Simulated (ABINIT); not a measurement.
# GaP (P6_3mc): one start, several treatments of the self-energy, part 2 of 2

How much does the gap of GaP (P6_3mc) depend on the approximation to the self-energy?

ABINIT 10.8.3; LDA and many-body steps on it, plane waves. Known limits of the many-body steps: not at the basis limit; no spin-orbit coupling; coarse k mesh.

So far. Step 6 (G0W0, von der Linden-Horsch plasmon pole): Against G0W0 in ABINIT (3×3×2 mesh, 138 bands, screening to 152.4 eV, Godby-Needs plasmon pole), the gap moves by +0.092 eV. Step 7 (G0W0, Engel-Farid plasmon pole): Against G0W0 in ABINIT (3×3×2 mesh, 138 bands, screening to 152.4 eV, Godby-Needs plasmon pole), the gap moves by +0.005 eV.

### Step 8. One-shot Hartree-Fock

This step: one-shot Hartree-Fock on LDA, plane waves, norm-conserving pseudopotentials.

Contents of run.abi:

```
acell 3*1.0 Angstrom
rprim 
  3.841718884622 -0.000000000005 0.000000000000
  -1.920859442307 3.327026148284 0.000000000000
  0.000000000000 0.000000000000 6.332932730000
ntypat 2
znucl 31 15
natom 4
typat 1 1 2 2
xred 
  0.666666666667 0.333333333333 0.500054490000
  0.333333333333 0.666666666667 0.000054490000
  0.666666666667 0.333333333333 0.873945510000
  0.333333333333 0.666666666667 0.373945510000
pp_dirpath "pseudos"
pseudos "Ga.upf, P.upf"
ecut 45
ngkpt 3 3 2
nshiftk 1
shiftk 0 0 0
kptopt 1
chksymbreak 0
istwfk *1
occopt 1
irdwfk 1
optdriver 4
nband 30
gwcalctyp 5
ecutsigx 45
symsigma 1
nkptgw 1
kptgw 
  0.0000000000 0.0000000000 0.0000000000
bdgw 
  25 28
ixc_sigma 40
fftgw 31
indata_prefix "in"
outdata_prefix "out"
tmpdata_prefix "tmp"
```

Launch:

```console
> OMP_NUM_THREADS=1 mpirun -n 8 abinit run.abi > log
```

Numbers of over 12 decimals in the logs are rounded to 6 here.

Output:

```text
.Version 10.8.3 of ABINIT. v10.8.2 released Aug 2026.

 Symmetries : space group P6_3 m c (#186); Bravais hP (primitive hexag.)
[... echo of the input left out ...]
== DATASET  1 ==================================================================
-   mpi_nproc: 8, omp_nthreads: 1 (-1 if OMP is not activated)

--- !DatasetInfo
iteration_state: {dtset: 1, }
dimensions: {natom: 4, nkpt: 6, mband: 30, nsppol: 1, nspinor: 1, nspden: 1, mpw: 7893, }
cutoff_energies: {ecut:  45.0, pawecutdg:  -1.0, }
[...]
26   5.178 -13.249 -15.208   0.000   1.000   0.000 -15.208  -1.958   3.220
       27   6.366 -12.238  -7.446   0.000   1.000   0.000  -7.446   4.792  11.158
       28   6.783 -13.132  -8.164   0.000   1.000   0.000  -8.164   4.967  11.751

== END DATASET(S) ==============================================================
================================================================================

 -outvars: echo values of variables after computation  --------
           etotal      0.0000000000E+00
            nband          30
             nkpt           6
          spgroup         186
 [... the other variables as echoed above ...]

 Calculation completed.
```

Wall time 18 s (8 MPI ranks of Intel Xeon Platinum 8488C (Sapphire Rapids), shared host); peak memory 1.1 GiB.

This step gave:

```yaml
quasiparticle_gap_on_the_points_computed: 7.938 eV
starting_gap_on_the_mesh: 1.189 eV
k_of_the_valence_top: 0, 0, 0
k_of_the_conduction_bottom: 0, 0, 0
least_direct_quasiparticle_gap_on_the_computed_points: 7.938 eV
```

Against G0W0 in ABINIT (3×3×2 mesh, 138 bands, screening to 152.4 eV, Godby-Needs plasmon pole), the gap moves by +5.740 eV.

### Step 9. Screening, 3×3×2 mesh, 138 bands, screening to 152.4 eV

This step: RPA screening on LDA, plane waves, norm-conserving pseudopotentials.

run.abi, as its differences from that of step 8:

```diff
@@ -25,14 +25,13 @@
 irdwfk 1
-optdriver 4
-nband 30
-gwcalctyp 5
-ecutsigx 45
-symsigma 1
-nkptgw 1
-kptgw 
-  0.0000000000 0.0000000000 0.0000000000
-bdgw 
-  25 28
-ixc_sigma 40
-fftgw 31
+optdriver 3
+nband 138
+ecuteps 5.6
+inclvkb 2
+awtr 1
+symchi 1
+gwcalctyp 2
+nfreqre 16
+freqremax 40 eV
+nfreqim 8
+spmeth 0
 indata_prefix "in"
```

Output:

```text
.Version 10.8.3 of ABINIT. v10.8.2 released Aug 2026.

 Symmetries : space group P6_3 m c (#186); Bravais hP (primitive hexag.)
[... echo of the input left out ...]
== DATASET  1 ==================================================================
-   mpi_nproc: 8, omp_nthreads: 1 (-1 if OMP is not activated)

--- !DatasetInfo
iteration_state: {dtset: 1, }
dimensions: {natom: 4, nkpt: 6, mband: 138, nsppol: 1, nspinor: 1, nspden: 1, mpw: 7893, }
cutoff_energies: {ecut:  45.0, pawecutdg:  -1.0, }
electrons: {nelect:   5.20000000E+01, charge:   0.00000000E+00, occopt:   1.00000000E+00, tsmear:   1.00000000E-02, }

 SCREENING: Calculation of the susceptibility and dielectric matrices

 Based on a program developped by R.W. Godby, V. Olevano, G. Onida, and L. Reining.
 Incorporated in ABINIT by V. Olevano, G.-M. Rignanese, and M. Torrent.
.Using double precision arithmetic ; gwpc =  8

[... cell and pseudopotentials left out ...]
--------------------------------------------------------------------------------

 ==== K-mesh for the wavefunctions ====
 Number of points in the irreducible wedge :     6
[... list of points left out ...]
 Together with 12 symmetry operations and time-reversal symmetry
 yields    18 points in the full Brillouin Zone.

 ==== Q-mesh for the screening function ====
 Number of points in the irreducible wedge :     6
[... list of points left out ...]
 Together with 12 symmetry operations and time-reversal symmetry
 yields    18 points in the full Brillouin Zone.

 setmesh: FFT mesh size selected  =    25x   25x   50
          total number of points  =        31250

 vcoul_init : cutoff-mode = AUXILIARY_FUNCTION
 q-points for optical limit:   1
     1)      0.000010    0.000020    0.000030

- screening: taking advantage of time-reversal symmetry
- Maximum band index for partially occupied states nbvw = 26
- Remaining bands to be divided among processors   nbcw = 112
- Number of bands treated by each node ~14

 Number of electrons calculated from density =   52.0000; Expected =   52.0000
 average of density, n =  0.095196
 r_s =    1.3586
 omega_plasma =   29.7622 [eV]

 calculating chi0 at frequencies [eV] :
  1    0.000000E+00    0.000000E+00
  2    2.666667E+00    0.000000E+00
  3    5.333333E+00    0.000000E+00
[...]
23    0.000000E+00    7.579925E+01
 24    0.000000E+00    1.067262E+02

--------------------------------------------------------------------------------
  q-point number  1        q = ( 0.000000, 0.000000, 0.000000) [r.l.u.]
--------------------------------------------------------------------------------
[... chi0 elements left out ...]
  [... further frequencies ...]

 No. of calculated frequencies >  15, stop printing
 For q-point:  0.000010 0.000020 0.000030
  dielectric constant =  21.6333
  dielectric constant without local fields =  23.6218

  Average fulfillment of the sum rule on Im[epsilon] for q-point    1 :     38.22  [%]
[... wings left out ...]
  q-point number  2        q = ( 0.333333, 0.000000, 0.000000) [r.l.u.]
--------------------------------------------------------------------------------
[... chi0 elements left out ...]
  [... further frequencies ...]

 No. of calculated frequencies >  15, stop printing
  Average fulfillment of the sum rule on Im[epsilon] for q-point    2 :     40.45  [%]

 [... 4 further q-points ...]
```

Wall time 6.2 min (8 MPI ranks); peak memory 2.4 GiB; 26 min of CPU time.

Numbers from this step:

```
ε∞ with local fields, on this mesh, along the program's q direction : 21.63
the same without local fields                                       : 23.62
plasma frequency                                                    : 29.76 eV
plane waves in the screening matrix                                 : 337
```

### Step 10. G0W0, contour deformation

This step: G0W0 on LDA, plane waves, norm-conserving pseudopotentials.

run.abi, as its differences from that of step 9:

```diff
@@ -25,13 +25,14 @@
 irdwfk 1
-optdriver 3
+optdriver 4
 nband 138
+gwcalctyp 2
+ecutsigx 45
+symsigma 1
+nkptgw 1
+kptgw 
+  0.0000000000 0.0000000000 0.0000000000
+bdgw 
+  25 28
 ecuteps 5.6
-inclvkb 2
-awtr 1
-symchi 1
-gwcalctyp 2
-nfreqre 16
-freqremax 40 eV
-nfreqim 8
-spmeth 0
+irdscr 1
 indata_prefix "in"
```

Output:

```text
.Version 10.8.3 of ABINIT. v10.8.2 released Aug 2026.

 Symmetries : space group P6_3 m c (#186); Bravais hP (primitive hexag.)
[... echo of the input left out ...]
== DATASET  1 ==================================================================
-   mpi_nproc: 8, omp_nthreads: 1 (-1 if OMP is not activated)

--- !DatasetInfo
iteration_state: {dtset: 1, }
dimensions: {natom: 4, nkpt: 6, mband: 138, nsppol: 1, nspinor: 1, nspden: 1, mpw: 7893, }
cutoff_energies: {ecut:  45.0, pawecutdg:  -1.0, }
[...]
26   5.178 -13.249 -15.208   1.506   0.762  -0.313 -13.594  -0.345   4.833
[...]
28   6.783 -13.132  -8.164  -4.063   0.773  -0.294 -12.433   0.699   7.482
       28   0.000   0.000   0.000   0.000   0.000   0.000   0.000   0.000   0.000

== END DATASET(S) ==============================================================
================================================================================

 -outvars: echo values of variables after computation  --------
           etotal      0.0000000000E+00
            nband         138
             nkpt           6
          spgroup         186
 [... the other variables as echoed above ...]

 Calculation completed.
```

Wall time 17 s (8 MPI ranks); peak memory 1.9 GiB.

Numbers from this step:

* G0W0 gap on the points computed: 2.196 eV
* starting gap on the mesh: 1.189 eV
* k of the valence top: 0, 0, 0
* k of the conduction bottom: 0, 0, 0
* least direct G0W0 gap on the computed points: 2.196 eV

Against G0W0 in ABINIT (3×3×2 mesh, 138 bands, screening to 152.4 eV, Godby-Needs plasmon pole), the gap moves by −0.002 eV.

### Step 11. Screening, 3×3×2 mesh, 138 bands, screening to 152.4 eV

This step: RPA screening on LDA, plane waves, norm-conserving pseudopotentials.

run.abi, as its differences from that of step 10:

```diff
@@ -25,14 +25,11 @@
 irdwfk 1
-optdriver 4
+optdriver 3
 nband 138
-gwcalctyp 2
-ecutsigx 45
-symsigma 1
-nkptgw 1
-kptgw 
-  0.0000000000 0.0000000000 0.0000000000
-bdgw 
-  25 28
 ecuteps 5.6
-irdscr 1
+inclvkb 2
+awtr 1
+symchi 1
+gwcalctyp 1
+nfreqre 0
+nfreqim 16
 indata_prefix "in"
```

Output:

```text
.Version 10.8.3 of ABINIT. v10.8.2 released Aug 2026.

 Symmetries : space group P6_3 m c (#186); Bravais hP (primitive hexag.)
[... echo of the input left out ...]
== DATASET  1 ==================================================================
-   mpi_nproc: 8, omp_nthreads: 1 (-1 if OMP is not activated)

--- !DatasetInfo
iteration_state: {dtset: 1, }
dimensions: {natom: 4, nkpt: 6, mband: 138, nsppol: 1, nspinor: 1, nspden: 1, mpw: 7893, }
cutoff_energies: {ecut:  45.0, pawecutdg:  -1.0, }
[...]
No. of calculated frequencies >  15, stop printing
 For q-point:  0.000010 0.000020 0.000030
  dielectric constant =  21.6333
  dielectric constant without local fields =  23.6218

  Average fulfillment of the sum rule on Im[epsilon] for q-point    1 :     38.22  [%]
[... wings left out ...]
  q-point number  2        q = ( 0.333333, 0.000000, 0.000000) [r.l.u.]
--------------------------------------------------------------------------------
[... chi0 elements left out ...]
  [... further frequencies ...]

 No. of calculated frequencies >  15, stop printing
  Average fulfillment of the sum rule on Im[epsilon] for q-point    2 :     40.45  [%]

 [... 4 further q-points ...]
```

Run time: 5.3 min. Hardware: 8 MPI ranks; peak memory 2.3 GiB; 21 min of CPU time.

This step gave:

| Property | Result |
| --- | --- |
| ε∞ with local fields, on this mesh, along the program's q direction | 21.63 |
| the same without local fields | 23.62 |
| plasma frequency | 29.76 eV |
| plane waves in the screening matrix | 337 |

### Step 12. G0W0, analytic continuation

This step: G0W0 on LDA, plane waves, norm-conserving pseudopotentials.

run.abi, as its differences from that of step 11:

```diff
@@ -25,11 +25,16 @@
 irdwfk 1
-optdriver 3
+optdriver 4
 nband 138
+gwcalctyp 1
+ecutsigx 45
+symsigma 1
+nkptgw 1
+kptgw 
+  0.0000000000 0.0000000000 0.0000000000
+bdgw 
+  25 28
 ecuteps 5.6
-inclvkb 2
-awtr 1
-symchi 1
-gwcalctyp 1
-nfreqre 0
-nfreqim 16
+irdscr 1
+nomegasi 12
+omegasimax 25 eV
 indata_prefix "in"
```

Output:

```text
.Version 10.8.3 of ABINIT. v10.8.2 released Aug 2026.

 Symmetries : space group P6_3 m c (#186); Bravais hP (primitive hexag.)
[... echo of the input left out ...]
== DATASET  1 ==================================================================
-   mpi_nproc: 8, omp_nthreads: 1 (-1 if OMP is not activated)

--- !DatasetInfo
iteration_state: {dtset: 1, }
dimensions: {natom: 4, nkpt: 6, mband: 138, nsppol: 1, nspinor: 1, nspden: 1, mpw: 7893, }
cutoff_energies: {ecut:  45.0, pawecutdg:  -1.0, }
[...]
26  -0.594 -13.249 -15.208   1.596   0.672  -0.482 -13.488  -0.239  -0.833
[...]
28   1.011 -13.132  -8.164  -4.094   0.749  -0.335 -12.486   0.646   1.657
       28   0.000   0.000   0.000   0.023   0.016   0.028   0.032   0.032   0.032

== END DATASET(S) ==============================================================
================================================================================

 -outvars: echo values of variables after computation  --------
           etotal      0.0000000000E+00
            nband         138
             nkpt           6
          spgroup         186
 [... the other variables as echoed above ...]

 Calculation completed.
```

Wall time 34 s (8 MPI ranks); peak memory 1.8 GiB.

Numbers from this step:

```yaml
g0w0_gap_on_the_points_computed: 1.929 eV
starting_gap_on_the_mesh: 1.189 eV
k_of_the_valence_top: 0, 0, 0
k_of_the_conduction_bottom: 0, 0, 0
least_direct_g0w0_gap_on_the_computed_points: 1.929 eV
```

Against G0W0 in ABINIT (3×3×2 mesh, 138 bands, screening to 152.4 eV, Godby-Needs plasmon pole), the gap moves by −0.269 eV.

### Step 13. The runs together

Times are wall times on 8 MPI ranks of Intel Xeon Platinum 8488C (Sapphire Rapids), shared host, good to a factor of about two. A run's time includes the screening step that it read.

| run | mesh | bands | screening cutoff (eV) | DFT gap (eV) | gap on the mesh (eV) | direct (eV) | ε∞ used | time |
| --- | --- | --- | --- | --- | --- | --- | --- | --- |
| G0W0, Godby-Needs plasmon pole | 3×3×2 | 138 | 152.4 | 1.189 | 2.198 | 2.198 | 21.63 | 46 s |
| G0W0, Hybertsen-Louie plasmon pole | 3×3×2 | 138 | 152.4 | 1.189 | 2.191 | 2.191 | 21.63 | 46 s |
| G0W0, von der Linden-Horsch plasmon pole | 3×3×2 | 138 | 152.4 | 1.189 | 2.290 | 2.290 | 21.63 | 47 s |
| G0W0, Engel-Farid plasmon pole | 3×3×2 | 138 | 152.4 | 1.189 | 2.203 | 2.203 | 21.63 | 44 s |
| one-shot Hartree-Fock | 3×3×2 | - | - | 1.189 | 7.938 | 7.938 | - | 18 s |
| G0W0, contour deformation | 3×3×2 | 138 | 152.4 | 1.189 | 2.196 | 2.196 | 21.63 | 6.5 min |
| G0W0, analytic continuation | 3×3×2 | 138 | 152.4 | 1.189 | 1.929 | 1.929 | 21.63 | 5.9 min |

### Step 14. Summary of results

```yaml
g0w0_godby_needs_plasmon_pole: 2.198 eV
g0w0_hybertsen_louie_plasmon_pole: 2.191 eV
g0w0_von_der_linden_horsch_plasmon_pole: 2.290 eV
g0w0_engel_farid_plasmon_pole: 2.203 eV
one_shot_hartree_fock: 7.938 eV
g0w0_contour_deformation: 2.196 eV
g0w0_analytic_continuation: 1.929 eV
known_limits: not at the basis limit; no spin-orbit coupling; coarse k mesh
```

**Reading.** G0W0, Hybertsen-Louie plasmon pole: −0.007 eV against G0W0, Godby-Needs plasmon pole. G0W0, von der Linden-Horsch plasmon pole: +0.092 eV against G0W0, Godby-Needs plasmon pole. G0W0, Engel-Farid plasmon pole: +0.005 eV against G0W0, Godby-Needs plasmon pole. One-shot Hartree-Fock: +5.740 eV against G0W0, Godby-Needs plasmon pole. G0W0, contour deformation: −0.002 eV against G0W0, Godby-Needs plasmon pole. G0W0, analytic continuation: −0.269 eV against G0W0, Godby-Needs plasmon pole. Bare exchange alone opens the gap to 7.94 eV; against G0W0, correlation takes back 5.74 eV. Bands and cutoff are finite, so the gap is not at the basis limit. The miss can reach some tenths of an eV and take either sign; the mesh is an error of its own. In the G0W0 runs levels were corrected at 1 k point alone, so a gap called «on the mesh» is the least over those, and an edge elsewhere would be missed. The 3×3×2 mesh is coarse for this cell, which bears on the long-range parts of exchange and screening. The many-body steps are scalar-relativistic: spin-orbit coupling is not in them.

[Paths, hosts, dates, memory and timing lines, banners, echoed tables and standing remarks are left out of the program output.]

[Logs are printed without paths, hosts, clocks, repeated set-up lines and the standing remarks that a program may print on its own settings, such as how far it seeks lower states.]

[Runs of the session that timed out or met a known fault of the program may be left out.]

[Hosts, paths, dates, database ids (printed as entryN), source tags and the programs' standing remarks are cut or masked in the printed files.]

[G0W0 gaps are taken among the corrected bands and points alone; a level outside them can change the order at an edge.]

[Where the unnamed code stands beside ABINIT at settings called matched, ABINIT's density can come from a denser mesh and the files from another edition; pairs whose starting gaps differed by over 0.03 eV were left out, so agreement reads better than it is.]
